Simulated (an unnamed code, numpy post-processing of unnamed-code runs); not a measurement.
# Seebeck coefficient and hole mass of p-type caesium peroxide from a Pisarenko plot

CsO with space group Immm is caesium peroxide, Cs₂O₂: its four-atom cell holds two caesium ions and one O₂ pair. How heavy its holes are bears on how charge can move through an alkali peroxide. A Pisarenko plot, the Seebeck coefficient against the logarithm of the doping, gives a mass without any knowledge of the mobility.

Here the plot has four computed points at 300 K. What slope and what density-of-states mass do they give, and how well do the straight line and its first degeneracy correction predict two heavier dopings that were kept out of the fit? The Seebeck coefficients come from the Boltzmann equation with a constant relaxation time, on bands computed in the local-density approximation (LDA). Starting structures of one or more of the runs were taken from the Crystallography Open Database.

| quantity | symbol | value | unit | origin |
| --- | --- | --- | --- | --- |
| temperature | $T$ | 300 | K | setting of the series |
| first withheld doping | $n_1^*$ | 1.0×10²⁰ | cm⁻³ | setting of the series |
| second withheld doping | $n_2^*$ | 3.0×10²⁰ | cm⁻³ | setting of the series |
| ∣S∣ at the lightest fitted doping, 1×10¹⁸ cm⁻³ | $∣S_0∣$ | 561.5 | µV/K | computed [1] |

[1] Computed: unnamed-code runs, post-processed, DFT LDA, scalar-relativistic, plane waves, PAW.

Constants: $k_B$ = 8.6173×10⁻⁵ eV/K; $m_0$ = 9.1094×10⁻³¹ kg; $h$ = 6.6261×10⁻³⁴ J s; $k_B$ = 1.3806×10⁻²³ J/K.

## Student's solution (with one mistake)

At light doping the holes are non-degenerate, so $|S|$ is linear in $\ln n$. I use the lightest point, $n=10^{18}$ cm⁻³. Phonons scatter the holes at room temperature, so the constant in the formula is 2:

$$|S|=\frac{k_B}{e}\left(2+\ln\frac{N}{n}\right),\qquad \frac{k_B}{e}=8.6173\times10^{-5}\times10^{6}=86.17\ \mu\text{V/K}.$$

$$N=10^{18}\exp\left(\frac{561.5}{86.17}-2\right)=9.15\times10^{19}\ \text{cm}^{-3}.$$

With $N=2(2\pi m_dk_BT/h^2)^{3/2}$ and $N$ converted to m⁻³,

$$m_d=\frac{(9.15\times10^{19}\times10^{6}/2)^{2/3}\,(6.6261\times10^{-34})^2}{2\pi\times1.3806\times10^{-23}\times300\times9.1094\times10^{-31}}\,m_0=2.37\,m_0.$$

## Tutor's comments: the scattering law sets the constant

The constant 2 belongs to acoustic-phonon scattering. These data were computed with a constant relaxation time, whatever phonons may do in a real crystal, and that requires 5/2.

The four points cannot expose the slip, because the constant shifts the line and leaves its slope alone. Counting states can. The integrated density of states of the same bands gives 1.72 $m_0$ at 300 K. An error of 1/2 in the constant multiplies $N$ by $e^{1/2}$ and $m_d$ by $e^{1/3}$, about 1.4, which is nearly the disagreement found.

## From the Boltzmann equation to the Pisarenko line

Measure the hole energy $E$ from the band edge into the band, and let $\eta$ be the Fermi level on that scale in units of $k_BT$. With $t=E/k_BT$, the Boltzmann equation gives

$$|S|=\frac{k_B}{e}\,\frac{\int \Sigma\,(t-\eta)(-\partial f/\partial t)\,dt}{\int \Sigma\,(-\partial f/\partial t)\,dt}.$$

The transport function $\Sigma$ is relaxation time × velocity squared × density of states. For a parabolic band and a constant relaxation time it goes as $t^{3/2}$, and the relaxation time cancels. Integration by parts leads to

$$|S|=\frac{k_B}{e}\left[\frac53\frac{F_{3/2}(\eta)}{F_{1/2}(\eta)}-\eta\right],\qquad x=\frac nN=\frac{2}{\sqrt\pi}F_{1/2}(\eta),$$

with $F_j(\eta)=\int_0^\infty t^j\,dt/(e^{t-\eta}+1)$.

Far from degeneracy the first term in the bracket is 5/2 and $\eta=\ln x$, so the slope is $-k_B/e$ for any mass. Acoustic phonons would make $\Sigma\propto t$, and the constant would be 2.

To the next order in $x$, $\eta=\ln x+x/\sqrt8$ and the first term becomes $(5/2)(1+x/2^{5/2})$. Hence

$$|S|=\frac{k_B}{e}\left[\frac52-\ln x+c\,x\right],\qquad c=\frac{5}{2^{7/2}}-\frac1{\sqrt8}=0.0884.$$

## The slope and its slight curvature

With $X=\ln(n/10^{18}\ \text{cm}^{-3})$, the least-squares sums are as follows.

Fitted rows, X = ln(n/10¹⁸ cm⁻³); u = X less its mean, w = |S| less its mean; the sums of the last two columns are S_xx and S_xy (computed: unnamed-code runs, post-processed, DFT LDA, scalar-relativistic, plane waves, PAW):

| n (cm⁻³) | X | ∣S∣ (µV/K) | u | w | u² | u·w |
| --- | --- | --- | --- | --- | --- | --- |
| 1×10¹⁸ | 0.000 | 561.5 | −1.7007 | 145.07 | 2.8924 | −246.72 |
| 3×10¹⁸ | 1.099 | 467.1 | −0.6017 | 50.67 | 0.3620 | −30.49 |
| 1×10¹⁹ | 2.303 | 364.4 | 0.6023 | −52.03 | 0.3628 | −31.34 |
| 3×10¹⁹ | 3.401 | 272.7 | 1.7003 | −143.73 | 2.8910 | −244.38 |
| sum | 6.803 | 1665.7 |  |  | 6.5082 | −552.93 |
| mean | 1.7007 | 416.43 |  |  |  |  |

$$b=\frac{S_{xy}}{S_{xx}}=\frac{-552.93}{6.5082}=-84.96\ \mu\text{V/K}$$

$$a=416.43-(-84.96)\times1.7007=560.92\ \mu\text{V/K}$$

Residuals of the line, |S| less (intercept + slope × X) (arithmetic):

| X | ∣S∣ | line | residual |
| --- | --- | --- | --- |
| 0.000 | 561.5 | 560.92 | 0.58 |
| 1.099 | 467.1 | 467.55 | −0.45 |
| 2.303 | 364.4 | 365.26 | −0.86 |
| 3.401 | 272.7 | 271.97 | 0.73 |

Squaring the residuals, adding them, dividing by $4-2=2$ and taking the root gives a scatter of $s=0.95$ µV/K. The signs run plus, minus, minus, plus, so this is curvature and not noise.

Two more members of the series, outside the fit, show where the curvature comes from.

Further members of the series, neither fitted nor withheld (lighter or heavier dopings) (computed: unnamed-code runs, post-processed, DFT LDA, scalar-relativistic, plane waves, PAW):

| n (cm⁻³) | ∣S∣ (µV/K) |
| --- | --- |
| 1×10¹⁷ | 759.8 |
| 1×10²¹ | 53.4 |

Between $10^{17}$ and $10^{18}$ cm⁻³, $|S|$ falls by about 86 µV/K per unit of $\ln n$. The universal slope is therefore reached at light doping, and the fitted slope is shallower because its heavier points already feel degeneracy.

## The mass

The lightest fitted point obeys the limiting law best, so it is used in place of the fitted intercept:

$$N=10^{18}\exp\left(\frac{561.5}{86.17}-2.5\right)=5.55\times10^{19}\ \text{cm}^{-3}$$

$$m_d=\frac{(5.55\times10^{19}\times10^{6}/2)^{2/3}(6.6261\times10^{-34})^2}{2.602\times10^{-20}\times9.1094\times10^{-31}}\,m_0=1.70\,m_0$$

Here $2.602\times10^{-20}$ is $2\pi k_BT$ in SI units. The mass covers all valleys together. The same recipe applied to each fitted point gives:

Mass that the same recipe gives from each fitted row (a rise at the heaviest rows holds the degeneracy that the recipe omits) (arithmetic):

| n (cm⁻³) | m_d (m₀) |
| --- | --- |
| 1×10¹⁸ | 1.70 |
| 3×10¹⁸ | 1.70 |
| 1×10¹⁹ | 1.71 |
| 3×10¹⁹ | 1.75 |

The rise at the heavy end is the omitted term $cx$, not a heavier band.

## Two dopings towards degeneracy

At $1.0\times10^{20}$ cm⁻³ the fitted line gives

$$|S_1|_{\rm line}=560.92-84.96\ln(100)=169.7\ \mu\text{V/K}.$$

With $x=1.0\times10^{20}/(5.55\times10^{19})=1.802$, the corrected form gives

$$|S_1|_{\rm corr}=86.17\,(2.5-0.5888+0.1593)=178.4\ \mu\text{V/K}.$$

At $3.0\times10^{20}$ cm⁻³, $x_2=3.0\times10^{20}/(5.55\times10^{19})=5.41$, and

$$|S_2|_{\rm line}=560.92-84.96\ln(300)=76.3\ \mu\text{V/K},$$

$$|S_2|_{\rm corr}=86.17\,(2.5-1.688+0.0884\times5.41)=111\ \mu\text{V/K}.$$

An expansion in $x$ is hard to defend at $x_2=5.41$, so the full integrals are needed as a check. Evaluate $F_{1/2}$ by quadrature and adjust $\eta$ by bisection until $(2/\sqrt\pi)F_{1/2}(\eta)=5.41$. The root is $\eta=3.48$, well inside the band.

Fermi integrals at that η (arithmetic):

| j | F_j(η) |
| --- | --- |
| 1/2 | 4.801 |
| 3/2 | 13.51 |

$$|S_2|_{\rm par}=86.17\left(\frac53\times\frac{13.51}{4.801}-3.48\right)=104\ \mu\text{V/K}$$

## What the withheld points show

| quantity | model | reference value | unit | model less reference |
| --- | --- | --- | --- | --- |
| ∣S∣ at 1×10²⁰ cm⁻³, fitted line | 169.7 | 178.4 (a) | µV/K | −8.7 (−4.9 %) |
| the same, with the degeneracy term | 178.4 | 178.4 (a) | µV/K | 0 (+0.0 %) |
| ∣S∣ at 3×10²⁰ cm⁻³, fitted line | 76.3 | 106 (a) | µV/K | −29.7 (−28 %) |
| the same, with the degeneracy term | 111 | 106 (a) | µV/K | +5.0 (+4.7 %) |
| the same, parabolic band with the full integrals | 104 | 106 (a) | µV/K | −2.0 (−1.9 %) |
| size of the slope: k_B/e against the fitted one | 86.17 | 84.96 (b) | µV/K | +1.2 (+1.4 %) |
| density-of-states mass, against the value from the integrated density of states at 300 K | 1.70 | 1.72 (c) | m₀ | −0.020 (−1.2 %) |

(a) Full calculation of the withheld doping, by unnamed-code runs, post-processed, DFT LDA, scalar-relativistic, plane waves, PAW.

(b) The fit above.

(c) Full calculation, as in [1].

Apart from the fitted slope, the references are full calculations on the same LDA bands, not measurements.

At the first withheld doping the line is 8.7 µV/K too low, and the degeneracy term removes the miss. The exact zero is partly luck. At the second doping the truncated form lies 7 µV/K above the full integrals. The leading neglected term goes as $x^2$, so at a third of the doping it should still be worth about 1 µV/K.

At the second doping the line is 29.7 µV/K too low. The full parabolic result lies about 28 µV/K above the line, so nearly all of that miss is degeneracy. The corrected form is 5.0 µV/K too high: truncation adds 7 µV/K, and the parabolic model itself is 2.0 µV/K low. The slightly larger mass from state counting would recover roughly 1 µV/K of this last difference. A small departure from a parabolic band may account for the rest.

The line should not be carried further. By $10^{21}$ cm⁻³ it would have fallen by another 100 µV/K or so and changed sign, while the computed $|S|$ is still 53.4 µV/K.

## How far this holds for caesium peroxide

The test concerns the parabolic formula, not the LDA bands. In the non-degenerate range a 10 % change of $m_d$ moves $|S|$ by about 13 µV/K, and an LDA error of that size in the mass would be no surprise. Acoustic-phonon scattering would lower the light-doping line by half of $k_B/e$, about 43 µV/K.

A more serious doubt is whether the holes move as band carriers at all. A hole takes an electron from an antibonding orbital of the O₂ pair, whose bond then shortens towards that of a superoxide ion. This distortion can trap the hole, which would then hop, and rigid bands with fully ionised dopants would no longer describe it.

## A neighbouring quantity: the rise with temperature

The same law fixes how $|S|$ rises with temperature at constant light doping: by three halves of $k_B/e$ for each unit of the logarithm of temperature, if the mass stays constant. That rise tests whether one parabolic mass still serves as the thermal window reaches deeper into the band. In the full calculation, $|S|$ at light doping rises from 300 to 600 K by roughly 5 % more than this law gives, so a single constant mass serves well but not exactly. The light-doping slope at 300 K cannot test this, since it is the same for every mass.

Wall times in the study that this comes from, which may hold more runs than are used here (unnamed code, LDA, CsO, 4 atoms, k-mesh 8×8×8, cutoff 420 eV), all on 2 threads of Intel Xeon Platinum 8488C (Sapphire Rapids), shared host:

| run | dense mesh | wall time |
| --- | --- | --- |
| relaxation of atoms | – | 25 s |
| relaxation of atoms (altered settings) | – | 16 s |
| SCF, dense-mesh levels and bands, from a saved state | 12×12×12 | 11 s |
